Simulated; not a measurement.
**GeF4 (model structure): what the settings do to the optical spectrum**

Aim: to see which settings the spectrum of GeF4 (model structure) depends on, and what each costs. The cell was made here by substitution or stacking, whether or not such a phase is known.

Calculated with an electronic-structure code; DFT, PBE, plane-wave PAW, default files, scalar-relativistic, independent-particle optical response without local fields.

Most raw output is cut from this account.

## 1. The starting structure

The cell holds 5 atoms: 1 Ge and 4 F. Its edges and angles: a = 3.861 Å, b = 5.461 Å, c = 30.967 Å, α = 90.0°, β = 90.0°, γ = 45.0°. All Sn replaced by Ge in a single layer of SnF4. Vacuum lies along c. The height across the vacuum is the one that the program set for its solve, not the one typed.

## 2. Relaxation

Spectra hang on bond lengths, so the cell is first brought to its minimum.

This step: DFT, PBE, plane-wave PAW, default files, scalar-relativistic, relaxation.

Input file input.yaml:

```yaml
crystal:
  lattice:
    - [3.86129428, 0.0, 0.0]
    - [3.86129428, 3.86129428, 0.0]
    - [0.0, 0.0, 19.75882]
  atoms:
    - { symbol: Ge, position: [0.0, 0.0, 0.5] }
    - { symbol: F, position: [0.5, 0.5, 0.5] }
    - { symbol: F, position: [0.5, 0.0, 0.5] }
    - { symbol: F, position: [0.0, 0.0, 0.59068561] }
    - { symbol: F, position: [0.0, 0.0, 0.40931439] }
  periodic: [true, true, false]
kpoints:
  mp_grid: { grid: [10, 10, 1] }
scf:
  occupations: { method: fermi_dirac, width: 0.05 }
hamiltonian:
  xc: pbe
  pseudopotentials: { kind: paw }
output:
  forces: true
  stress: true
relax:
  f_tol: 0.02
  max_steps: 50
  cell: {}
```

On the command line:

```
dft run input.yaml --threads 4 --pin off --max-ram 8192MiB --backend cpu --events-out ev --progress --plain --runs-dir out
```

Elapsed: 15 s, on 4 threads of Intel Xeon Platinum 8375C at 2.90GHz (Ice Lake), shared host; peak memory 0.9 GiB.

With the open boundary the program solves in a cell lengthened to 31.0 Å along the normal; volumes below are of that cell.

Step by step:

```tsv
step	energy less that of the first step (eV)	largest force component (eV/Å)	volume (Å³)
1	0.0000	1.8452	461.71
2	-0.1205	0.9931	459.09
3	-0.1587	0.2752	457.24
4	-0.1610	0.0109	457.55
5*	-0.1582	0.0104	457.55
```

Relaxation steps marked * repeat the geometry before them on a plane-wave basis chosen anew for their cell, so energy and pressure can jump there.

Forces are held to the 16 operations that the run works with; a distortion that breaks them can't arise in this run.

```tsv
cell as run	before	after	change
a (Å)	3.861	3.844	-0.5 %
b (Å)	5.461	5.436	-0.5 %
```

The atoms that moved most (Å, along periodic axes as changes of fractional coordinates times the final cell, across vacuum about the mean position):

```tsv
atom	dx	dy	dz	length
F5	0.000	0.000	0.077	0.077
F4	0.000	0.000	-0.077	0.077
```

Final coordinates:

```xyz
5
Lattice="3.8439 0.0000 0.0000 3.8439 3.8439 0.0000 0.0000 0.0000 30.9674" Properties=species:S:1:pos:R:3
Ge    0.0000    0.0000    9.8794
F     3.8439    1.9219    9.8794
F     1.9219    0.0000    9.8794
F     0.0000    0.0000   11.5938
F     0.0000    0.0000    8.1650
```

The relaxation ends with a largest force component of 0.010 eV/Å.

## 3. Spectrum

The spectrum is a sum over vertical transitions between filled and empty bands at the fixed density, so many empty bands are needed.

This step: DFT, PBE, plane-wave PAW, default files, scalar-relativistic, independent-particle optical response without local fields.

Input file input.yaml:

```yaml
crystal:
  lattice:
    - [3.8438722143, 0.0, 0.0]
    - [3.8438722143, 3.8438722143, 0.0]
    - [0.0, 0.0, 18.43]
  atoms:
    - { symbol: Ge, position: [0.0, 0.0, 0.5] }
    - { symbol: F, position: [0.5, 0.5, 0.5] }
    - { symbol: F, position: [0.5, 0.0, 0.5] }
    - { symbol: F, position: [0.0, 0.0, 0.5930203843] }
    - { symbol: F, position: [0.0, 0.0, 0.4069796157] }
kpoints:
  mp_grid: { grid: [10, 10, 1] }
scf:
  occupations: { method: fixed }
hamiltonian:
  xc: pbe
  pseudopotentials: { kind: paw }
output:
  optics:
    e_range: [0, 15]
    de: 0.05
    sigma: 0.1
    nscf_kmesh: { grid: [14, 14, 1] }
    bands: { spectra_wanted_up_to: 15 }
```

Wall time 19 s (4 threads); peak memory 1.2 GiB.

Read-outs, printed or worked out from the files:

```
static polarisability along x                         : 0.4815 Å
onset (0.5 % absorbance, or the direct gap if higher) : 4.695 eV
strongest absorbance peak                             : 11.48 eV
peak absorbance                                       : 6.449 %
least direct gap on the mesh                          : 4.677 eV
bands summed                                          : 50
spectra valid up to                                   : 19.35 eV
program's estimate of the k-sum error in Im epsilon   : 0.08 %
electrons in the f-sum                                : 9.413
```

The absorbance of the free sheet, E ∥ x or y has structure finer than the step of the table below, so its rows give means over 0.5 eV, whole bins alone (the curve runs from 0 to 15 eV). Peaks (eV: height): 8.20: 3.18, 10.75: 6.20, 11.50: 6.43, 12.25: 4.89, 13.50: 5.67.

Table of absorbance of the free sheet, E ∥ x or y by photon energy; means over each step:

photon energy (eV), absorbance of the free sheet, E ∥ x or y (%) and a bar:
```
      4.0       0.00 
      4.5       0.13 #
      5.0       0.77 ####
      5.5       0.68 ####
      6.0       1.29 #######
      6.5       1.57 ########
      7.0       1.58 ########
      7.5       1.29 #######
      8.0       1.87 ##########
      8.5       1.31 #######
      9.0       0.43 ##
      9.5       0.16 #
     10.0       2.25 ############
     10.5       5.19 ############################
     11.0       5.25 ############################
     11.5       5.62 ##############################
     12.0       4.18 ######################
     12.5       4.15 ######################
     13.0       4.09 ######################
     13.5       5.08 ###########################
     14.0       3.58 ###################
     14.5       3.32 ##################
```

## 4. Spin-orbit coupling

Does spin-orbit coupling matter here? It needs spinor wave functions, so it costs several times more.

This step: DFT, PBE, plane-wave PAW, default files, with spin-orbit coupling, independent-particle optical response without local fields.

input.yaml, as its differences from that of step 3:

```diff
@@ -17,3 +17,6 @@
   xc: pbe
-  pseudopotentials: { kind: paw }
+  pseudopotentials: { kind: paw_fr }
+magnetization:
+  noncollinear: true
+  spin_orbit: true
 output:
```

Run time: 2.6 min. Hardware: 4 threads; peak memory 2.9 GiB.

Read-outs, printed or worked out from the files:

* static polarisability along x: 0.4816 Å
* onset (0.5 % absorbance, or the direct gap if higher): 4.697 eV
* peak absorbance: 6.444 %
* least direct gap on the mesh: 4.660 eV
* bands summed: 99
* spectra valid up to: 19.34 eV
* electrons in the f-sum: 9.346

The absorbance of the free sheet has structure finer than the step of the table below, so its rows give means over 0.5 eV, whole bins alone (the curve runs from 0 to 15 eV). Peaks (eV: height): base run 8.20: 3.18, 10.75: 6.20, 11.50: 6.43, 12.25: 4.89, 13.50: 5.67; spin-orbit coupling 8.20: 3.18, 10.75: 6.14, 11.50: 6.40, 12.25: 4.79, 13.50: 5.62.

The runs together. The absorbance of the free sheet by photon energy; means over each step:

```tsv
photon energy (eV)	base run (%)	spin-orbit coupling (%)
4.0	0	0
4.5	0.131	0.131
5.0	0.765	0.765
5.5	0.682	0.684
6.0	1.29	1.28
6.5	1.57	1.57
7.0	1.58	1.59
7.5	1.29	1.29
8.0	1.87	1.87
8.5	1.31	1.31
9.0	0.435	0.437
9.5	0.157	0.158
10.0	2.25	2.26
10.5	5.19	5.20
11.0	5.25	5.26
11.5	5.62	5.61
12.0	4.18	4.18
12.5	4.15	4.12
13.0	4.09	4.09
13.5	5.08	5.05
14.0	3.58	3.58
14.5	3.32	3.34
```

The static polarisability hardly moves (0.4815 to 0.4816 Å), the least direct gap goes from 4.68 to 4.66 eV, the onset stays at 4.70 eV and the strongest peak stays at 11.5 eV, at 8.1 times the base run's time.

## 5. Biaxial strain, x +4.0 %, y +4.0 %

Deforming the cell changes overlaps and with them gaps and oscillator strengths.

This step: DFT, PBE, plane-wave PAW, default files, scalar-relativistic, independent-particle optical response without local fields.

input.yaml, the sections that differ from step 4:

```yaml
crystal:
  lattice:
    - [3.9976271029, 0.0, 0.0]
    - [3.9976271029, 3.9976271029, 0.0]
    - [0.0, 0.0, 18.43]
  atoms:
    - { symbol: Ge, position: [0.0, 0.0, 0.5] }
    - { symbol: F, position: [0.5, 0.5, 0.5] }
    - { symbol: F, position: [0.5, 0.0, 0.5] }
    - { symbol: F, position: [0.0, 0.0, 0.5930203843] }
    - { symbol: F, position: [0.0, 0.0, 0.4069796157] }
kpoints:
  mp_grid: { grid: [9, 9, 1] }
hamiltonian:
  xc: pbe
  pseudopotentials: { kind: paw }
# scf, output: as in step 4
# magnetization: removed
```

The job ended after 22 s (4 threads; peak memory 1.2 GiB).

This step gave:

| Quantity | Value |
| --- | --- |
| static polarisability along x | 0.5026 Å |
| onset (0.5 % absorbance, or the direct gap if higher) | 4.336 eV |
| strongest absorbance peak | 10.78 eV |
| peak absorbance | 6.833 % |
| least direct gap on the mesh | 4.328 eV |
| bands summed | 52 |
| spectra valid up to | 19.28 eV |
| program's estimate of the k-sum error in Im epsilon | 0.07 % |
| electrons in the f-sum | 9.207 |

The atoms keep their fractional positions in the strained cell; they aren't relaxed.

The absorbance of the free sheet has structure finer than the step of the table below, so its rows give means over 0.25 eV, whole bins alone (the curve runs from 0 to 15 eV). Peaks (eV: height): base run 8.200: 3.18, 10.750: 6.20, 11.500: 6.43, 12.250: 4.89, 13.500: 5.67; biaxial strain, x +4.0 %, y +4.0 % 6.250: 1.73, 7.600: 4.24, 9.450: 4.06, 10.800: 6.80, 13.400: 4.74.

The runs together. The absorbance of the free sheet by photon energy; means over each step:

```tsv
photon energy (eV)	base run (%)	biaxial strain, x +4.0 %, y +4.0 % (%)
4.00	0	3.6e-4
4.25	0	0.220
4.50	0.0387	0.840
4.75	0.612	0.976
5.00	0.775	1.56
5.25	0.723	1.55
5.50	0.680	1.49
5.75	0.741	1.46
6.00	1.40	1.49
6.25	1.52	1.64
6.50	1.55	1.24
6.75	1.73	0.933
7.00	1.58	0.709
7.25	1.36	0.595
7.50	1.28	2.79
7.75	1.24	2.53
8.00	1.63	0.903
8.25	2.56	0.420
8.50	1.17	0.413
8.75	0.685	2.16
9.00	0.422	2.93
9.25	0.260	3.50
9.50	0.153	3.66
9.75	0.135	2.21
10.00	2.26	1.92
10.25	4.45	2.92
10.50	5.13	4.31
10.75	5.89	6.21
11.00	5.06	5.40
11.25	5.21	4.75
11.50	6.06	4.25
11.75	4.60	3.40
12.00	3.86	3.43
12.25	4.71	3.18
12.50	4.09	3.06
12.75	3.83	3.48
13.00	3.98	3.22
13.25	4.60	3.52
13.50	5.37	4.13
13.75	4.56	2.80
14.00	3.45	2.27
14.25	3.06	2.85
14.50	3.29	2.88
14.75	3.62	2.82
```

The static polarisability goes from 0.481 to 0.503 Å, the least direct gap goes from 4.68 to 4.33 eV, the onset goes from 4.70 to 4.34 eV and the strongest peak, at 11.5 eV before, now lies at 10.8 eV, at about the same cost.

## 6. Another setting tried

In this try the input is made faulty on purpose, to show what that does.

input.yaml, as its differences from that of step 5:

```diff
@@ -2,4 +2,4 @@
   lattice:
-    - [3.9976271029, 0.0, 0.0]
-    - [3.9976271029, 3.9976271029, 0.0]
+    - [3.8438722143, 0.0, 0.0]
+    - [3.8438722143, 3.8438722143, 0.0]
     - [0.0, 0.0, 18.43]
@@ -12,5 +12,6 @@
 kpoints:
-  mp_grid: { grid: [9, 9, 1] }
+  mp_grid: { grid: [10, 10, 1] }
 scf:
   occupations: { method: fixed }
+  max_iter: 60
 hamiltonian:
@@ -23,3 +24,4 @@
     sigma: 0.1
-    nscf_kmesh: { grid: [14, 14, 1] }
+    nscf_kmesh: { grid: [1, 1, 1] }
     bands: { spectra_wanted_up_to: 15 }
+    kdotp_interpolation: "off"
```

It took 3.2 s on 4 threads; peak memory 0.66 GiB.

The run finished. A setting was moved off its sound value on purpose, so it serves as a test and not as the result.

The fault put into the input: one k-point with the interpolation off (output.optics.kdotp_interpolation = "off" and output.optics.nscf_kmesh.grid = [1, 1, 1]).

The base run's input doesn't have this fault.

The static polarisability goes from 0.481 to 0.681 Å and the least direct gap stays at 4.68 eV, in 17 % of the base run's time.

The runs together. Absorbance of the free sheet against photon energy; read off at these points:

```tsv
photon energy (eV)	sound run (%)	this run (%)
4.00	0	0
4.50	0.00499	0.979
4.70	0.521	18.3
5.00	0.776	7.5e-4
5.50	0.679	0
5.90	1.16	19.7
6.00	1.48	6.33
6.50	1.55	-
7.00	1.55	-
7.50	1.28	-
8.00	1.35	-
8.20	3.18	-
8.50	1.12	-
9.00	0.417	-
9.50	0.153	-
10.00	2.38	-
10.50	5.17	-
10.75	6.20	-
11.00	4.97	-
11.50	6.43	-
12.00	3.60	-
12.25	4.89	-
12.50	4.09	-
13.00	3.89	-
13.50	5.67	-
14.00	3.31	-
14.50	3.22	-
15.00	3.65	-
```

## 7. Sum at the mesh points, 13×13×1

How good is the plain sum over mesh points?

input.yaml, as its differences from that of step 6:

```diff
@@ -15,3 +15,2 @@
   occupations: { method: fixed }
-  max_iter: 60
 hamiltonian:
@@ -24,4 +23,4 @@
     sigma: 0.1
-    nscf_kmesh: { grid: [1, 1, 1] }
+    nscf_kmesh: { grid: [13, 13, 1] }
+    kdotp_interpolation: "off"
     bands: { spectra_wanted_up_to: 15 }
-    kdotp_interpolation: "off"
```

Run time: 12 s. Hardware: 4 threads; peak memory 0.87 GiB.

Numbers from this step:

| Quantity | Value |
| --- | --- |
| static polarisability along x | 0.4815 Å |
| least direct gap on the mesh | 4.677 eV |
| bands summed | 50 |
| spectra valid up to | 19.36 eV |
| electrons in the f-sum | 9.421 |

The sum runs over mesh points 0.18 Å⁻¹ apart with no interpolation, so peaks are partly noise of the mesh and static values carry its error.

The absorbance of the free sheet has structure finer than the step of the table below, so its rows give means over 0.25 eV, whole bins alone (the curve runs from 0 to 15 eV). Peaks (eV: height): base run 8.200: 3.18, 10.750: 6.20, 11.500: 6.43, 12.250: 4.89, 13.500: 5.67; sum at the mesh points, 13×13×1 10.500: 5.90, 10.850: 6.33, 11.550: 7.23, 12.200: 5.93, 13.200: 6.13, 13.700: 5.74, 14.600: 4.26.

The runs together. The absorbance of the free sheet by photon energy; means over each step:

```tsv
photon energy (eV)	base run (%)	sum at the mesh points, 13×13×1 (%)
4.25	0	0
4.50	0.0387	0.0379
4.75	0.612	0.629
5.00	0.775	0.802
5.25	0.723	0.634
5.50	0.680	0.724
5.75	0.741	0.742
6.00	1.40	1.36
6.25	1.52	1.55
6.50	1.55	1.51
6.75	1.73	1.82
7.00	1.58	1.48
7.25	1.36	1.48
7.50	1.28	1.11
7.75	1.24	1.30
8.00	1.63	1.74
8.25	2.56	2.49
8.50	1.17	1.21
8.75	0.685	0.670
9.00	0.422	0.340
9.25	0.260	0.364
9.50	0.153	0.0757
9.75	0.135	0.195
10.00	2.26	2.21
10.25	4.45	4.42
10.50	5.13	5.29
10.75	5.89	5.66
11.00	5.06	5.25
11.25	5.21	5.16
11.50	6.06	6.36
11.75	4.60	4.07
12.00	3.86	3.73
12.25	4.71	5.29
12.50	4.09	4.36
12.75	3.83	2.60
13.00	3.98	4.50
13.25	4.60	5.18
13.50	5.37	4.72
13.75	4.56	4.98
14.00	3.45	3.05
14.25	3.06	2.73
14.50	3.29	4.13
14.75	3.62	3.42
```

The static polarisability hardly moves (0.4815 to 0.4815 Å) and the least direct gap stays at 4.68 eV, in 60 % of the base run's time.

## 8. Functional LDA

Another local or semilocal functional on the same cell shows how much of the result is the choice of functional.

This step: DFT, LDA, plane-wave PAW, default files, scalar-relativistic, independent-particle optical response without local fields.

input.yaml, as its differences from that of step 7:

```diff
@@ -16,3 +16,3 @@
 hamiltonian:
-  xc: pbe
+  xc: lda
   pseudopotentials: { kind: paw }
@@ -23,4 +23,3 @@
     sigma: 0.1
-    nscf_kmesh: { grid: [13, 13, 1] }
-    kdotp_interpolation: "off"
+    nscf_kmesh: { grid: [14, 14, 1] }
     bands: { spectra_wanted_up_to: 15 }
```

Elapsed: 21 s, on 4 threads; peak memory 1.2 GiB.

Read-outs, printed or worked out from the files:

```
static polarisability along x                         : 0.4991 Å
onset (0.5 % absorbance, or the direct gap if higher) : 4.534 eV
strongest absorbance peak                             : 11.28 eV
peak absorbance                                       : 6.704 %
least direct gap on the mesh                          : 4.516 eV
spectra valid up to                                   : 19.46 eV
program's estimate of the k-sum error in Im epsilon   : 0.08 %
electrons in the f-sum                                : 9.721
```

The absorbance of the free sheet has structure finer than the step of the table below, so its rows give means over 0.25 eV, whole bins alone (the curve runs from 0 to 15 eV). Peaks (eV: height): base run 8.200: 3.18, 10.750: 6.20, 11.500: 6.43, 12.250: 4.89, 13.500: 5.67; functional LDA 8.100: 3.26, 10.650: 6.34, 11.300: 6.67, 13.650: 5.40.

The runs together. Table of absorbance of the free sheet by photon energy; means over each step:

```tsv
photon energy (eV)	base run (%)	functional LDA (%)
4.00	0	0
4.25	0	0.00347
4.50	0.0387	0.369
4.75	0.612	0.789
5.00	0.775	0.741
5.25	0.723	0.694
5.50	0.680	0.666
5.75	0.741	1.16
6.00	1.40	1.54
6.25	1.52	1.55
6.50	1.55	1.68
6.75	1.73	1.68
7.00	1.58	1.39
7.25	1.36	1.29
7.50	1.28	1.24
7.75	1.24	1.22
8.00	1.63	2.40
8.25	2.56	1.92
8.50	1.17	0.895
8.75	0.685	0.535
9.00	0.422	0.324
9.25	0.260	0.196
9.50	0.153	0.106
9.75	0.135	0.349
10.00	2.26	3.89
10.25	4.45	4.76
10.50	5.13	5.52
10.75	5.89	6.02
11.00	5.06	5.57
11.25	5.21	6.34
11.50	6.06	5.13
11.75	4.60	4.53
12.00	3.86	4.84
12.25	4.71	4.65
12.50	4.09	3.94
12.75	3.83	3.67
13.00	3.98	4.29
13.25	4.60	4.13
13.50	5.37	4.49
13.75	4.56	4.88
14.00	3.45	3.70
14.25	3.06	3.07
14.50	3.29	3.31
14.75	3.62	3.58
```

The static polarisability goes from 0.481 to 0.499 Å, the least direct gap goes from 4.68 to 4.52 eV, the onset goes from 4.70 to 4.53 eV and the strongest peak goes from 11.5 to 11.3 eV, at about the same cost.

## 9. Cost and result

Missteps, static runs and runs along another axis are left out of this table.

Times are for 4 threads of Intel Xeon Platinum 8375C at 2.90GHz (Ice Lake), shared host. The runs compared:

```tsv
no.	run	static polarisability along x (Å)	least direct gap on the mesh (eV)	time	memory (GiB)
1	spectrum	0.4815	4.677	19 s	1.2
2	spin-orbit coupling	0.4816	4.660	2.6 min	2.9
3	biaxial strain, x +4.0 %, y +4.0 %	0.5026	4.328	22 s	1.2
4	sum at the mesh points, 13×13×1 (k not converged)	0.4815	4.677	12 s	0.87
5	functional LDA	0.4991	4.516	21 s	1.2
```

## 10. Results

```
static polarisability along x                         : 0.481 Å
onset (0.5 % absorbance, or the direct gap if higher) : 4.70 eV
strongest absorbance peak                             : 11.5 eV
peak absorbance                                       : 6.45 %
```

What this shows: The static polarisability, missteps apart, moves most in “biaxial strain, x +4.0 %, y +4.0 %” (+4 %) and “functional LDA” (+4 %). It changes by under 1 % in “spin-orbit coupling” and “sum at the mesh points, 13×13×1”. In the base run the highest peak of the absorbance is 6.4 % of normally incident light, at 11.48 eV (E ∥ x, up to 15 eV). Across the runs of step 9 the static polarisability along x runs from 0.481 Å (spectrum) to 0.503 Å (biaxial strain, x +4.0 %, y +4.0 %), while the wall time spans a factor of 13. Excitons and phonon-assisted transitions are missing, and so are local fields; PBE gaps are as a rule too small, which pulls the onset down and the polarisability up. In the base run ε includes the program's bounded estimate of what the bands above those summed add. In the base run the cell is 18.4 Å high, and the in-plane polarisability is (ε − 1) times that height over 4π; a run in another cell uses its own height.

[Logs are printed without paths, hosts, clocks, repeated set-up lines and the standing remarks that a program may print on its own settings, such as how far it seeks lower states.]

[Hosts, paths, dates, database ids (printed as entryN), source tags and the programs' standing remarks are cut or masked in the printed files.]
